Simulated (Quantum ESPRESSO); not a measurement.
# MnRh: magnetocrystalline anisotropy

Wanted: the anisotropy energy of MnRh and its cost.

Program: Quantum ESPRESSO 7.5. Level of theory: PBEsol; plane waves with PseudoDojo 0.4.1 SR PBEsol standard potentials, then spin–orbit coupling on the fully relativistic files of the same set. Results are calculated unless marked as measured.

### 1. The starting structure

Symmetry: P4/mmm, No. 123, tetragonal system. The conventional cell has a = 2.779 Å, b = 2.779 Å, c = 3.560 Å, α = 90.00°, β = 90.00°, γ = 90.00°. Nearest to Mn lie 8 Rh at 2.65 Å and 4 Mn at 2.78 Å. Nearest to Rh lie 8 Mn at 2.65 Å and 4 Rh at 2.78 Å. Farther neighbours are not listed.

The cell comes from the Crystallography Open Database.

### 2. Collinear run on scalar-relativistic files

Input file pw.in:

```
&CONTROL
  calculation = 'scf'
  prefix = 'pwscf'
  outdir = './tmp'
  pseudo_dir = './pseudo'
  disk_io = 'low'
/
&SYSTEM
  ibrav = 0
  celldm(1) = 8
  nat = 2
  ntyp = 2
  ecutwfc = 72
  nbnd = 25
  occupations = 'smearing'
  smearing = 'fd'
  degauss = 0.00367493
  nspin = 2
  starting_magnetization(1) = 0.2333
  starting_magnetization(2) = 0
/
&ELECTRONS
  conv_thr = 4d-11
  electron_maxstep = 150
  mixing_beta = 0.3
/
ATOMIC_SPECIES
Mn     54.9380 Mn.upf
Rh    102.9055 Rh.upf
CELL_PARAMETERS alat
   0.6564269947864    0.0000000000000    0.0000000000000
   0.0000000000000    0.6564269947864    0.0000000000000
   0.0000000000000    0.0000000000000    0.8409281254585
ATOMIC_POSITIONS crystal
Mn      0.0000000000    0.0000000000    0.0000000000
Rh      0.5000000000    0.5000000000    0.5000000000
K_POINTS automatic
10 10 10 0 0 0
```

Run with:

```
$ OMP_NUM_THREADS=1 mpirun -n 4 pw.x -nk 4 -in pw.in > pw.out
```

What it wrote:

```text
Program PWSCF v.7.5 starts

     Message from routine setup:
     using ibrav=0 with symmetry is DISCOURAGED, use correct ibrav instead

     K-points division:     npool     =       4
     Subspace diagonalization in iterative solution of the eigenvalue problem:

     G-vector sticks info
     --------------------
     sticks:   dense  smooth     PW     G-vecs:    dense   smooth      PW
     Sum         633     633    193                15293    15293    2629

     Using Slab Decomposition

     bravais-lattice index     =            0
     lattice parameter (alat)  =       8.0000  a.u.
     unit-cell volume          =     185.5247 (a.u.)^3
     number of atoms/cell      =            2
     number of atomic types    =            2
     number of electrons       =        32.00
     number of Kohn-Sham states=           25
     kinetic-energy cutoff     =      72.0000  Ry
     charge density cutoff     =     288.0000  Ry
     scf convergence threshold =      4.0E-11
     mixing beta               =       0.3000
     number of iterations used =            8  plain     mixing
     Exchange-correlation= PBESOL
                           (   1   4  10   8   0   0   0)

     celldm(1)=   8.000000  celldm(2)=   0.000000  celldm(3)=   0.000000
     celldm(4)=   0.000000  celldm(5)=   0.000000  celldm(6)=   0.000000

     crystal axes: (cart. coord. in units of alat)
               a(1) = (   0.656427   0.000000   0.000000 )
               a(2) = (   0.000000   0.656427   0.000000 )
               a(3) = (   0.000000   0.000000   0.840928 )

     reciprocal axes: (cart. coord. in units 2 pi/alat)
               b(1) = (  1.523399  0.000000  0.000000 )
               b(2) = (  0.000000  1.523399  0.000000 )
               b(3) = (  0.000000  0.000000  1.189162 )

     PseudoPot. # 1 for Mn read from file:
     Mn.upf
     Pseudo is Norm-conserving + core correction, Zval = 15.0
     Generated using ONCVPSP code by D. R. Hamann
     Using radial grid of 1448 points,  6 beta functions with:
                l(1) =   0
                l(2) =   0
                l(3) =   1
                l(4) =   1
                l(5) =   2
                l(6) =   2

     PseudoPot. # 2 for Rh read from file:
     Rh.upf
     Pseudo is Norm-conserving + core correction, Zval = 17.0
     Generated using ONCVPSP code by D. R. Hamann
     Using radial grid of 1568 points,  6 beta functions with:
                l(1) =   0
                l(2) =   0
                l(3) =   1
                l(4) =   1
                l(5) =   2
                l(6) =   2

     atomic species   valence    mass     pseudopotential
     Mn               15.00    54.93800     Mn( 1.00)
     Rh               17.00   102.90550     Rh( 1.00)

     Starting magnetic structure
     atomic species   magnetization
     Mn              0.233
     Rh              0.000

     16 Sym. Ops., with inversion, found

   Cartesian axes

     site n.     atom                  positions (alat units)
         1        Mn     tau(   1) = (   0.0000000   0.0000000   0.0000000  )
         2        Rh     tau(   2) = (   0.3282135   0.3282135   0.4204641  )

     number of k points=   126  Fermi-Dirac smearing, width (Ry)=  0.0037

     Number of k-points >= 100: set verbosity='high' to print them.

     Dense  grid:    15293 G-vectors     FFT dimensions: (  30,  30,  40)

     Generating pointlists ...
     new r_m :   0.2583 (alat units)  2.0668 (a.u.) for type    1
     new r_m :   0.2583 (alat units)  2.0668 (a.u.) for type    2

     Initial potential from superposition of free atoms

     starting charge      31.9990, renormalised to      32.0000
     Starting wfcs are   20 randomized atomic wfcs +    5 random wfcs

     Self-consistent Calculation

     iteration #  1     ecut=    72.00 Ry     beta= 0.30
     Davidson diagonalization with overlap
     ethr =  1.00E-02,  avg # of iterations =  3.9

     total energy              =    -451.38984935 Ry
     estimated scf accuracy    <       1.53576004 Ry

     total magnetization       =     2.43 Bohr mag/cell
     absolute magnetization    =     2.65 Bohr mag/cell

     iteration #  2     ecut=    72.00 Ry     beta= 0.30
     Davidson diagonalization with overlap
     ethr =  4.80E-03,  avg # of iterations =  2.0

     total energy              =    -451.64818908 Ry
     estimated scf accuracy    <       5.36280838 Ry

     total magnetization       =     2.22 Bohr mag/cell
     absolute magnetization    =     2.24 Bohr mag/cell

     iteration #  3     ecut=    72.00 Ry     beta= 0.30
     Davidson diagonalization with overlap
     ethr =  4.80E-03,  avg # of iterations =  1.2

     total energy              =    -451.95770171 Ry
     estimated scf accuracy    <       0.15662882 Ry

     total magnetization       =     3.26 Bohr mag/cell
     absolute magnetization    =     3.30 Bohr mag/cell

     [... further iterations left out ...]

     iteration # 13     ecut=    72.00 Ry     beta= 0.30
     Davidson diagonalization with overlap
     ethr =  1.50E-10,  avg # of iterations =  2.0

     total energy              =    -451.98319916 Ry
     estimated scf accuracy    <       0.00000005 Ry

     total magnetization       =     3.41 Bohr mag/cell
     absolute magnetization    =     3.55 Bohr mag/cell

     iteration # 14     ecut=    72.00 Ry     beta= 0.30
     Davidson diagonalization with overlap
     ethr =  1.41E-10,  avg # of iterations =  1.1

     total energy              =    -451.98319918 Ry
     estimated scf accuracy    <          8.3E-10 Ry

     total magnetization       =     3.41 Bohr mag/cell
     absolute magnetization    =     3.55 Bohr mag/cell

     iteration # 15     ecut=    72.00 Ry     beta= 0.30
     Davidson diagonalization with overlap
     ethr =  2.59E-12,  avg # of iterations =  2.0

     total energy              =    -451.98319918 Ry
     estimated scf accuracy    <          1.1E-10 Ry

     total magnetization       =     3.41 Bohr mag/cell
     absolute magnetization    =     3.55 Bohr mag/cell

     iteration # 16     ecut=    72.00 Ry     beta= 0.30
     Davidson diagonalization with overlap
     ethr =  3.32E-13,  avg # of iterations =  2.0

     Magnetic moment per site  (integrated on atomic sphere of radius R)
     atom   1 (R=0.258)  charge= 13.5379  magn=  3.2563
     atom   2 (R=0.258)  charge= 15.0981  magn=  0.0728

     End of self-consistent calculation

     Number of k-points >= 100: set verbosity='high' to print the bands.

     the Fermi energy is    18.9631 ev

!    total energy              =    -451.98319918 Ry
     estimated scf accuracy    <          2.0E-11 Ry
     smearing contrib. (-TS)   =      -0.00150826 Ry
     internal energy E=F+TS    =    -451.98169092 Ry

     The total energy is F=E-TS. E is the sum of the following terms:
     one-electron contribution =    -141.79891338 Ry
     hartree contribution      =      91.03446477 Ry
     xc contribution           =     -73.89265647 Ry
     ewald contribution        =    -327.32458584 Ry

     total magnetization       =     3.41 Bohr mag/cell
     absolute magnetization    =     3.55 Bohr mag/cell

     convergence has been achieved in  16 iterations

=------------------------------------------------------------------------------=
   JOB DONE.
=------------------------------------------------------------------------------=
```

Elapsed: 55 s, on 4 MPI ranks of Arm Neoverse V1, shared host; peak memory 0.4 GiB.

Spin moment in the atom's sphere by atom:

```
atom  spin moment in the atom's sphere (μB)
 Mn1                                   3.26
 Rh2                                   0.07
```

This step gave:

```yaml
smearing_term_ts: 0.02052 eV
magnetization: 3.409 μB
absolute_magnetization: 3.552 μB
final_state: ferromagnetic
```

### 3. One pass along [001] on 13×13×13

Each pass runs in a folder of its own that holds a copy of a collinear save from that input. The collinear spin density is turned to the axis, and its potential is diagonalised once with spin–orbit coupling on fully relativistic PseudoDojo files; the sums over occupied states, with the smearing term, are then compared.

Input file pass.in:

```
&CONTROL
  calculation = 'nscf'
  prefix = 'pwscf'
  outdir = './tmp'
  pseudo_dir = './pseudo_fr'
  disk_io = 'nowf'
/
&SYSTEM
  ibrav = 0
  celldm(1) = 8
  nat = 2
  ntyp = 2
  ecutwfc = 72
  nbnd = 46
  occupations = 'smearing'
  smearing = 'fd'
  degauss = 0.00367493
  noncolin = .true.
  lspinorb = .true.
  lforcet = .true.
  starting_magnetization(1) = 0.2333
  angle1(1) = 0
  angle2(1) = 0
  starting_magnetization(2) = 0
  angle1(2) = 0
  angle2(2) = 0
/
&ELECTRONS
  conv_thr = 4d-11
  electron_maxstep = 150
  mixing_beta = 0.3
  startingpot = 'file'
  startingwfc = 'random'
  diago_thr_init = 1d-09
  diago_full_acc = .true.
/
ATOMIC_SPECIES
Mn     54.9380 Mn.upf
Rh    102.9055 Rh.upf
CELL_PARAMETERS alat
   0.6564269947864    0.0000000000000    0.0000000000000
   0.0000000000000    0.6564269947864    0.0000000000000
   0.0000000000000    0.0000000000000    0.8409281254585
ATOMIC_POSITIONS crystal
Mn      0.0000000000    0.0000000000    0.0000000000
Rh      0.5000000000    0.5000000000    0.5000000000
K_POINTS automatic
13 13 13 0 0 0
```

Run with:

```
$ OMP_NUM_THREADS=1 mpirun -n 4 pw.x -nk 4 -in pass.in > pass.out
```

What it wrote:

```text
[banner, memory and clock lines left out]
Program PWSCF v.7.5 starts

     Fixed quantization axis for GGA:     0.000000    0.000000    1.000000
     Message from routine setup:
     using ibrav=0 with symmetry is DISCOURAGED, use correct ibrav instead

     bravais-lattice index     =            0
     lattice parameter (alat)  =       8.0000  a.u.
     unit-cell volume          =     185.5247 (a.u.)^3
     number of atoms/cell      =            2
     number of atomic types    =            2
     number of electrons       =        32.00
     number of Kohn-Sham states=           46
     kinetic-energy cutoff     =      72.0000  Ry
     charge density cutoff     =     288.0000  Ry
     Exchange-correlation= PBESOL
                           (   1   4  10   8   0   0   0)
     Noncollinear calculation with spin-orbit

     [... lines left out ...]
     PseudoPot. # 1 for Mn read from file:
     Mn.upf
     Pseudo is Norm-conserving + core correction, Zval = 15.0

     PseudoPot. # 2 for Rh read from file:
     Rh.upf
     Pseudo is Norm-conserving + core correction, Zval = 17.0

     atomic species   valence    mass     pseudopotential
     Mn               15.00    54.93800     Mn( 1.00)
     Rh               17.00   102.90550     Rh( 1.00)

     16 Sym. Ops., with inversion, found

   Cartesian axes

     site n.     atom                  positions (alat units)
         1        Mn     tau(   1) = (   0.0000000   0.0000000   0.0000000  )
         2        Rh     tau(   2) = (   0.3282135   0.3282135   0.4204641  )

     number of k points=   196  Fermi-Dirac smearing, width (Ry)=  0.0037

     Number of k-points >= 100: set verbosity='high' to print them.

     Dense  grid:    15293 G-vectors     FFT dimensions: (  30,  30,  40)

     Generating pointlists ...
     new r_m :   0.2583 (alat units)  2.0668 (a.u.) for type    1
     new r_m :   0.2583 (alat units)  2.0668 (a.u.) for type    2
     Message from routine read_rhog:
     some spin components not found

 -----------
Spin angles Theta, Phi (degree) =   0.0000  0.0000
 -----------

     The potential is recalculated from file :
     [... lines left out ...]
     Starting wfcs are random

     Band Structure Calculation
     Davidson diagonalization with overlap

     ethr =  1.00E-09,  avg # of iterations = 33.9

     End of band structure calculation

     Number of k-points >= 100: set verbosity='high' to print the bands.

     the Fermi energy is    18.9935 ev
     (compare with:    18.9631 eV, computed in scf)
```

The job ended after 1.9 min (4 MPI ranks; peak memory 0.27 GiB; 7.7 min of CPU time).

### 4. One pass along [100] on 13×13×13

pass.in: that of step 3 with these lines changed.

```diff
@@ -21,6 +21,6 @@
   starting_magnetization(1) = 0.2333
-  angle1(1) = 0
+  angle1(1) = 90
   angle2(1) = 0
   starting_magnetization(2) = 0
-  angle1(2) = 0
+  angle1(2) = 90
   angle2(2) = 0
```

What it wrote:

```text
     [... lines left out ...]
Program PWSCF v.7.5 starts
     [... lines left out ...]
     number of atoms/cell      =            2
     [... lines left out ...]
     number of electrons       =        32.00
     number of Kohn-Sham states=           46
     kinetic-energy cutoff     =      72.0000  Ry
     charge density cutoff     =     288.0000  Ry
     [... lines left out ...]
     Noncollinear calculation with spin-orbit
     [... lines left out ...]
      8 Sym. Ops., with inversion, found
     [... lines left out ...]
     number of k points=   343  Fermi-Dirac smearing, width (Ry)=  0.0037
     [... lines left out ...]
Spin angles Theta, Phi (degree) =  90.0000  0.0000
     [... lines left out ...]
     the Fermi energy is    18.9939 ev
     (compare with:    18.9631 eV, computed in scf)
```

Wall time 3.4 min (4 MPI ranks); peak memory 0.27 GiB.

### 5. The smearing term

The sum of energies times occupations is what pw.x prints as eband (for fewer than 100 k points). With Fermi–Dirac smearing the quantity to compare holds −TS as well, computed here from the energies and weights in the run's XML file (meV a cell, from the first axis, mesh 13×13×13):

```
 axis  plain sum     −TS  free energy
[001]     0.0000  0.0000       0.0000
[100]    -0.3398  0.1515      -0.1883
```

### 6. Anisotropy

A pass yields neither state nor moment: for the force theorem these columns are the collinear run's. Anisotropy, by row:

```
          way      mesh   axis          state  energy less the first axis' (meV a primitive cell)  largest spin moment (μB)  CPU time (s)
force theorem  13x13x13  [001]  ferromagnetic                                                   0                     3.256         459.4
force theorem  13x13x13  [100]  ferromagnetic                                             -0.1883                     3.256         812.8
```

### 7. Summary of results

| Property | Result |
| --- | --- |
| state | ferromagnetic |
| largest spin moment | 3.26 μB |
| easy axis of those tried, on this mesh | not resolved |
| energy along [100] less [001] (force theorem) | -0.188 meV a primitive cell, -1.1 MJ/m³ |

**Reading.** On 13×13×13, leaving out the smearing term would shift a difference by 0.15 meV, against 0.19 meV for the largest. Differences this small usually change with the mesh, so the easy axis is taken as not resolved. One mesh cannot show that the size is converged, and with itinerant moments even the sign can change with the mesh. Shape anisotropy is not included. The moments were started parallel in the primitive cell; if the crystal orders otherwise, its anisotropy is another. The cutoff lies under the 96 Ry that these files are usually run at.

[Logs and program files are shortened in this print: banners, set-up blocks, solver, clock and traceback lines can be left out without a mark of their own.]

[Logs are printed without paths, hosts, clocks, repeated set-up lines and the standing remarks that a program may print on its own settings, such as how far it seeks lower states.]

[Hosts, paths, dates, database ids (printed as entryN), source tags and the programs' standing remarks are cut or masked in the printed files.]

[Where a cell is said to come from a database of computed structures, the database is the Materials Project.]
